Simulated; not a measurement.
# C (Fd-3m): Zn_C, q = 0, part 2 of 2

How does the lattice of C (Fd-3m) respond to Zn_C at charge 0, and which states lie at the filling edge? The model is a cell of 128 host atoms with 1 C taken out and 1 Zn put in.

Plane-wave PAW DFT, PBEsol; relaxation and single points of a defect supercell.

So far: Starting point; Relaxation, PBEsol.

## 3. Levels and charges at this geometry

Level of this step: plane-wave PAW DFT, PBEsol; single point of a neutral defect supercell on the structure relaxed with PBEsol; PAW set soft_1.

The relaxed structure is kept and the sampling changed to a 2×2×2 shifted mesh. This run also reports how far each state near the gap is spread, and the spin density at the nuclei.

The sampling is now a 2×2×2 shifted mesh.

The input, q0_M2.point/input.yaml:

```yaml
crystal:
  checkpoint: "../q0_M2.relax.run"
  host: checkpoint
basis:
  ecutwfc: 420
  xc_grid: 2
hamiltonian:
  xc: pbesol
  pseudopotentials: { kind: paw, paw: { folder: soft_1 }, xc_functional: pbe }
kpoints:
  mp_grid: { grid: [2, 2, 2], shift: [0.5, 0.5, 0.5] }
magnetization:
  spin_polarized: true
  initial_magnetization: 2
  spin_locking: { lock_magnetization: hard }
scf:
  occupations: { method: fermi_dirac, width: 0.01 }
  max_iter: 80
output:
  forces: true
  eigenvalues: true
  charged_corrections:
    epsilon: 5.87
    static_epsilon: 5.87
    defect_position: [0.5, 0.5, 0.5]
  eigenstates: { localisation: true }
  populations: true
  efg: {}
  band_densities: [{ bands: [v1, v1] }, { bands: [c1, c1] }]
  write_density: true
  write_potential: true
  volumetric_format: npy
  elf: true
checkpoint:
  read: "../q0_M2.relax.run"
  write: "../q0_M2.point.run"
  compress: false
  write_wavefunctions: false
  write_every: 100000
```

Started as:

```bash
dft run input.yaml --threads 4 --pin off --max-ram 15073MiB --backend cpu --events-out ev --progress --plain --runs-dir out
```

Numbers of over 12 decimals in the logs are rounded to 6 here.

The program printed:

```text
[...]
crystal.checkpoint: the structure is that of <dir>, a `relax` run, at its step 8: its result, under pbesol at a charge of 0 e; 128 atoms read, 0 with a starting moment; crystal.structure_sha256 for this input is
[...]
Crystal: 128 atoms, lattice volume = 718.100 Å³
Basis set: ecut = 420 eV, 14163 PW (Γ), exchange–correlation on 144×144×144 points (8 copies of the dense FFT grid, shifted against one another)
Bands: 389, of which v1, the nominal top of the filled ones, is band 260 counted from 1 (259 counted from 0)
Symmetry: 1 space group operations
[...]
k-points: 4 of 8 (time reversal used)
[...]
Stability of the state it starts from, as read at its close in the collinear treatment: not read negative (Ritz values of 1 − χ₀K, real part plus size of imaginary part, from 0.91 to 1.2, by its mixing steps under no symmetry); [...]
Starting moments: Σ|m| = 2 μB on 128 of 128 sites; this step starts from the density that it was given
[...]
iter 1 solved again at ethr=1.13e-4 eV; its pass at ethr=3.10e-3 eV (dr2=5.88e-1 eV) is discarded
[...]
SCF iter   9: F=-34597.995551 eV  HF=-34597.995551 eV  |F-HF|=2.87e-9  |Δ(HF+E_count)|=   1.69e-8  Δρ=6.95e-7 (↑4.11e-7 ↓6.95e-7)  dr2=5.00e-9  dr2_m=8.26e-10  M=2.000 μB ∫|m|=2.072 μB  ethr=9.56e-12  ⟨swp⟩=8.0  Hψ=15561  notcnv=0
SCF 1 converged in 9 iterations: F = -34597.995551 eV  dr2 = 5.00e-9
[...]
SCF converged after 9 iterations
[...]
Magnetization: 2.0000 μB (261.0000 up, 259.0000 down)
Absolute magnetization: 2.0748 μB (∫|ρ↑−ρ↓|, with the PAW one-centre terms)
[...]
Per-site moments (μB) at R_I (Å): [(9.6241271193921e-6, 0.634328), (0.000688738, 0.634172), (-2.2616195079176687e-7, 0.633939), [... 125 left out ...]
Free energy (F): -34597.995551 eV
[...]
Internal energy: -34597.995522 eV  (E = F + TS)
E sigma→0 (E₀):  -34597.995537 eV
Entropy (-TS):   -0.000029 eV (-0.000 meV/atom)
Fermi energy:    14.524151 (↑ 16.250031, ↓ 14.479587) eV
[...]
--- Forces (eV/Å), atoms counted from 1 ---
  atom   1  C      0.03796625     0.03891502     0.03890731
  atom   2  C     -0.03364354    -0.03417052    -0.03435851
  [... 51 atoms left out ...]
  atom  54  C      0.28682894     0.39449230     0.39357919
  [... 6 atoms left out ...]
  atom  61  C      0.07398011    -0.10914450    -0.25477920
  [... 16 atoms left out ...]
  atom  78  C      0.39128462     0.32556362     0.38776517
  atom  79  C     -0.24783205     0.06624841    -0.09961807
  [... 4 atoms left out ...]
  atom  84  C      0.38867727     0.38664492     0.31425986
  atom  85  Zn    -0.53501642    -0.55443480    -0.54430711
  atom  86  C      0.50238657     0.53014776     0.51880643
  [... 4 atoms left out ...]
  atom  91  C     -0.24717318    -0.10147533     0.06658500
  [... 17 atoms left out ...]
  atom 109  C     -0.09758985     0.06580592    -0.25137819
  [... 5 atoms left out ...]
  atom 115  C     -0.09757667    -0.25004676     0.06465909
  [... 13 atoms left out ...]
  max |Σ_I F_I| component: 8.39e-6 eV/Å
--- PAW observables at the nuclei: V_zz in 10²¹ V/m², potentials from the cell's mean, atoms counted from 1 ---
  [... 106 lines on atoms farther from the defect left out ...]
  atom  54  C  V_zz =    -2.016092   η = 0.1251   by run symmetry: allowed
            electrostatic potential = -420.624401 V   contact ρ = 860.098764 e/Å³   contact ρ_s (e/Å³): all electrons +0.133101, valence +0.383854
  [... 12 lines on atoms farther from the defect left out ...]
  atom  61  C  V_zz =    -0.335153   η = 0.6135   by run symmetry: allowed
[...]
atom  78  C  V_zz =    -2.060360   η = 0.1302   by run symmetry: allowed
[...]
atom  79  C  V_zz =    -0.334978   η = 0.5957   by run symmetry: allowed
[...]
atom  84  C  V_zz =    -2.042957   η = 0.1281   by run symmetry: allowed
[...]
atom  85  Zn V_zz =    -7.131883   η = 0.0220   by run symmetry: allowed
[...]
atom  86  C  V_zz =    -2.848765   η = 0.0052   by run symmetry: allowed
[...]
atom  91  C  V_zz =    -0.335185   η = 0.6000   by run symmetry: allowed
[...]
atom 109  C  V_zz =    -0.335510   η = 0.5962   by run symmetry: allowed
[...]
atom 115  C  V_zz =    -0.335628   η = 0.5972   by run symmetry: allowed
[...]
--- Band table (eV; the first three rows and the last of 8) ---
[...]
[... further k-points left out ...]
--- Löwdin populations: 128 sites ---
  site symbol       q [e]    m [muB]
     0      C      3.9872    -0.0001
     1      C      3.9870     0.0012
  [... 51 atoms left out ...]
    53      C      4.3085     0.3469
  [... 6 atoms left out ...]
    60      C      3.9907     0.0018
  [... 16 atoms left out ...]
    77      C      4.3114     0.3420
    78      C      3.9908     0.0020
  [... 4 atoms left out ...]
    83      C      4.3103     0.3439
    84     Zn     10.4239     0.0502
    85      C      4.3673     0.2371
  [... 4 atoms left out ...]
    90      C      3.9907     0.0019
  [... 17 atoms left out ...]
   108      C      3.9907     0.0020
  [... 5 atoms left out ...]
   114      C      3.9907     0.0020
  [... 13 atoms left out ...]
  spilling = 0.003679 (of n_electrons = 520.000000)
--- Band densities, each state counted as filled ---
  window                                       electrons  max residual (eV)  cut levels
  bands: [v1, v1]                    1.000000 + 1.000000             1.3e-4           1
  bands: [c1, c1]                    1.000000 + 1.000000             1.5e-4           1
```

The job ended after 5.1 min (4 threads of Arm Neoverse V1, shared host; peak memory 5.6 GiB).

The column dr2 measures how far the density is from self-consistency, as an energy; F and HF (Harris–Foulkes) agree once it is small.

Under PBEsol at a 2×2×2 shifted mesh the largest force component on this structure is 0.55 eV/Å, so it isn't at rest in these settings.

States next to the filling edge at the first k-point, on the run's own zero (eigenstates.tsv). The participation number counts the atoms that a state is spread over, of 128; bands count from 0.

| spin | band | energy (eV) | occupation | participation | largest share on | share |
| --- | --- | --- | --- | --- | --- | --- |
| down | 253 | 12.323 | 1.00 | 113.0 | C10 | 0.01 |
| down | 254 | 12.324 | 1.00 | 113.0 | C34 | 0.01 |
| down | 255 | 12.741 | 1.00 | 112.5 | C86 | 0.02 |
| down | 256 | 13.203 | 1.00 | 110.7 | C78 | 0.02 |
| down | 257 | 13.203 | 1.00 | 110.7 | C54 | 0.02 |
| down | 258 | 14.406 | 1.00 | 8.4 | C86 | 0.29 |
| down | 259 | 14.931 | 0.00 | 9.9 | C78 | 0.20 |
| down | 260 | 14.931 | 0.00 | 9.9 | C54 | 0.26 |
| down | 261 | 18.178 | 0.00 | 116.3 | C77 | 0.01 |
| down | 262 | 18.179 | 0.00 | 116.2 | C53 | 0.01 |
| down | 263 | 18.230 | 0.00 | 116.6 | C43 | 0.02 |
| up | 255 | 12.713 | 1.00 | 108.3 | C86 | 0.02 |
| up | 256 | 13.149 | 1.00 | 101.4 | C78 | 0.03 |
| up | 257 | 13.149 | 1.00 | 101.3 | C54 | 0.03 |
| up | 258 | 14.062 | 1.00 | 9.1 | C86 | 0.28 |
| up | 259 | 14.487 | 1.00 | 11.7 | C54 | 0.22 |
| up | 260 | 14.490 | 1.00 | 11.7 | C78 | 0.22 |
| up | 261 | 18.165 | 0.00 | 116.5 | C77 | 0.01 |
| up | 262 | 18.166 | 0.00 | 116.3 | C53 | 0.01 |
| up | 263 | 18.214 | 0.00 | 117.1 | C43 | 0.02 |
| up | 264 | 18.240 | 0.00 | 117.9 | C118 | 0.01 |
| up | 265 | 18.241 | 0.00 | 117.9 | C94 | 0.01 |

Under PBEsol at the first k-point of a 2×2×2 shifted mesh, the highest filled state is spin up, spread over 12 of 128 atoms, and the lowest empty one, 0.44 eV above it, is spin down, spread over 10 of 128 atoms.

Valence electrons by atom (Löwdin), nearest atoms first, with the excess over far atoms of the same element, which can also hold differences between inequivalent host sites (the log counts sites from 0):

| atom | distance from the centre (Å) | electrons | excess |
| --- | --- | --- | --- |
| Zn85 | 0.04 | 10.424 | - |
| C84 | 1.79 | 4.310 | 0.323 |
| C86 | 1.80 | 4.367 | 0.380 |
| C78 | 1.80 | 4.311 | 0.324 |
| C54 | 1.80 | 4.309 | 0.321 |
| C91 | 2.54 | 3.991 | 0.004 |
| C115 | 2.54 | 3.991 | 0.004 |
| C61 | 2.54 | 3.991 | 0.004 |

The largest moments in the atoms' spheres: C54 0.14, C84 0.14, C78 0.14, Zn85 0.13, C86 0.09, C30 0.02 μB.

Contact couplings A = (2/3) μ0 ge μB gN μN ρs / (2S h), for each element's most abundant magnetic isotope:

| atom | isotope | distance from the centre (Å) | contact spin density (e/Å³) | A (MHz) |
| --- | --- | --- | --- | --- |
| Zn85 | 67Zn | 0.04 | -0.938 | -19.5 |
| C54 | 13C | 1.80 | 0.133 | 11.1 |
| C84 | 13C | 1.79 | 0.132 | 11.0 |
| C78 | 13C | 1.80 | 0.131 | 10.9 |
| C30 | 13C | 3.90 | 0.0815 | 6.8 |
| C22 | 13C | 3.91 | 0.0814 | 6.8 |
| C24 | 13C | 3.90 | 0.0813 | 6.8 |
| C90 | 13C | 3.90 | 0.0808 | 6.7 |
| C114 | 13C | 3.90 | 0.0805 | 6.7 |
| C72 | 13C | 3.90 | 0.0804 | 6.7 |

Spin density in the ac plane at fractional y = 0.500, through the centre, with atoms of C and Zn within 0.45 Å of it.

Ten even steps from '_' (0.00 e/Å³) to '@' (0.38 e/Å³), each cell a mean:
```
________________________________________________________
________________________________________________________
________________________________________________________
________________________________________________________
________________________________________________________
________________________________________________________
________________________________________________________
________________________________________________________
________________________________________________________
__________________::::..__........______________________
__________________..::..__::::......____________________
____________________....__**@@::..______________________
__________________________::++--..______________________
________________________________________________________
____________________________........____________________
______________________________::--..____________________
________________________________..______________________
________________________________________________________
________________________________________________________
________________________________________________________
________________________________________________________
________________________________________________________
________________________________________________________
________________________________________________________
```
Columns run along a (10.1 Å), rows up along c (10.1 Å). Atoms in or near the plane, at fractional coordinates: C at (0.00, 0.00), C at (0.00, 0.25), C at (0.00, 0.50), C at (0.00, 0.75), C at (0.25, 0.00), C at (0.25, 0.25), C at (0.24, 0.50), C at (0.25, 0.75), C at (0.50, 0.00), C at (0.50, 0.25), Zn at (0.50, 0.50), C at (0.50, 0.75), C at (0.75, 0.00), C at (0.75, 0.25) and more.

ELF in the ac plane at fractional y = 0.500, through the centre, with atoms of C and Zn within 0.45 Å of it. It is the smooth field of the valence electrons, not physical close to the nuclei.

Ten even steps from '_' (0.00) to '@' (0.86), each cell a mean:
```
--++**==--++++--++**==--++++--++**==--++++--++**==--++++
@@@@##--__..++%%@@##--__..++%%@@%%--__..++%%@@##--__..++
##%%%%++::..--##@@%%++::..--**%%%%++::..--##@@%%++::..--
####**####****####**####****%%##**####++++####**####++++
%%@@####@@%%++%%@@####@@%%++##@@####@@%%++##@@####@@%%++
::##%%**##%%::::##%%**##%%--..**%%**##%%--..##%%**%%%%::
--++**--::++++--++**==--++++==++**--::++++--++**==--++++
@@@@##--__::**@@@@**::__..==##@@%%==....++%%@@%%--__..++
##@@%%++::::++##%%##++::..::++%%##**--..::**@@%%++::..--
####**##**++**##**####--::::--####**##**++####**####++++
%%@@##%%@@%%++%%@@%%##--______--####@@@@++##@@####@@%%++
::##%%**%%%%::::####**--..______::++**##--..##%%####%%--
--++**==--**++--++**--::..______..::::==++==++**==--++++
%%@@##--__..++%%@@##--__..::......::....==%%@@##--__..++
##@@%%++::..--##@@%%++::..::==++++==::..--**@@%%++::..--
####**####++++####**####++++**%%%%##**++++####**####++++
%%@@####@@%%++%%@@####@@%%**##@@####@@%%++%%@@####@@%%++
::##%%**%%%%::::##%%**%%%%--::%%%%**%%%%--::##%%**%%%%::
--++**==--++++--++**==--++++::==##++==**++::++**==--++++
%%@@##--__..++%%@@##--__..++%%@@##--..::==%%@@%%--__..++
##@@%%++::..--##@@%%++::..--##@@%%++::..::**@@%%++::..--
####**####++++####**####++++####**####++++####**####++++
%%@@####@@%%++%%@@####@@%%++%%@@####@@%%++%%@@####@@%%++
::##%%**%%%%::::##%%**%%%%::::##%%**%%%%::::##%%**%%%%::
```
Columns run along a (10.1 Å), rows up along c (10.1 Å). Atoms in or near the plane, at fractional coordinates: C at (0.00, 0.00), C at (0.00, 0.25), C at (0.00, 0.50), C at (0.00, 0.75), C at (0.25, 0.00), C at (0.25, 0.25), C at (0.24, 0.50), C at (0.25, 0.75), C at (0.50, 0.00), C at (0.50, 0.25), Zn at (0.50, 0.50), C at (0.50, 0.75), C at (0.75, 0.00), C at (0.75, 0.25) and more.

Electrostatic potential energy in the ac plane at fractional y = 0.500, through the centre, with atoms of C and Zn within 0.45 Å of it. With pseudopotentials it is smooth inside the atoms' cores, unlike the true potential.

Ten even steps from '0' (-48 eV) to '9' (14 eV), each cell a mean:
```
1279984127998412799841279984
7689999768999976899997689999
8779999877999987799998779999
8657988865698886468888646888
5766853576686346668635766863
0488850048896103888510488850
1279984137998512799841279984
7689998768999976899997689999
8789999878999998789999779999
8657988767986678668888646888
5766853577873125878634766763
0488850058983001699610378851
1279983138997200489851279984
7689998668999754599997689999
8779999877999998899999779999
8646998865799998789998647998
5766853576686467668645766863
0488850048885104778510488850
1279984127998312799841279984
6689998768999865899986689999
8779999877999987799999779999
8656988865698886579988657888
5766863576685357568635766763
0488850048885004888500488850
```
Columns run along a (10.1 Å; values clipped at the 3rd and 97th percentile), rows up along c (10.1 Å). Atoms in or near the plane, at fractional coordinates: C at (0.00, 0.00), C at (0.00, 0.25), C at (0.00, 0.50), C at (0.00, 0.75), C at (0.25, 0.00), C at (0.25, 0.25), C at (0.24, 0.50), C at (0.25, 0.75), C at (0.50, 0.00), C at (0.50, 0.25), Zn at (0.50, 0.50), C at (0.50, 0.75), C at (0.75, 0.00), C at (0.75, 0.25) and more.

## 4. What came out

```
charge                                                                 : 0
total moment                                                           : 2.00 μB, locked in the input
energy gained in the first finished relaxation of this state as set up : 14.31 eV, from the randomly displaced start
largest displacement from the ideal sites                              : 0.26 Å
neighbours of Zn85                                                     : C 1.76, C 1.81, C 1.81, C 1.81, C 2.53, C 2.53, C 2.53, C 2.54, C 2.54, C 2.54, C 2.54, C 2.54, C 2.54, C 2.59 Å
move of Zn85 off its site                                              : 0.04 Å
highest filled state at the first k-point                              : spin up, spread over 12 of 128 atoms
lowest empty state at the first k-point                                : 0.44 eV above it, spin down, spread over 10 of 128 atoms
```

In words: At charge 0 the cell relaxes by 14.31 eV from its start (a figure that depends in part on that start) in its first finished relaxation; after the last one (PBEsol) atoms stand up to 0.26 Å from the ideal sites; at the first k-point the highest filled state is spread over 12 of 128 atoms and the lowest empty one lies 0.44 eV above it. place-levels (PBEsol) holds charge 0 at 2 μB (lowest) and 0 μB (0.05 eV over the lowest), and puts (+1/0) at 0.39 eV and (0/−1) at 1.49 eV above the valence top, with a gap of 4.02 eV. The energy fell by 14.314 eV from the randomly displaced start; against the sites as typed, C86 ends farthest off, by 0.26 Å, once the mean shift is taken out. What this leaves open: PBEsol makes the gap too small and tends to spread out bound carriers; force components of up to 0.55 eV/Å remain in a run at the final settings.

[Logs are printed without paths, hosts, clocks, repeated set-up lines and the standing remarks that a program may print on its own settings, such as how far it seeks lower states.]

[Hosts, paths, dates, database ids (printed as entryN), source tags and the programs' standing remarks are cut or masked in the printed files.]

[A defect's name tells the site on which it was built; relaxed atoms can leave that site.]

[For some hosts the program warned that the k-mesh of the response run may be too coarse for force constants and the static dielectric constant; such warnings are not shown here.]
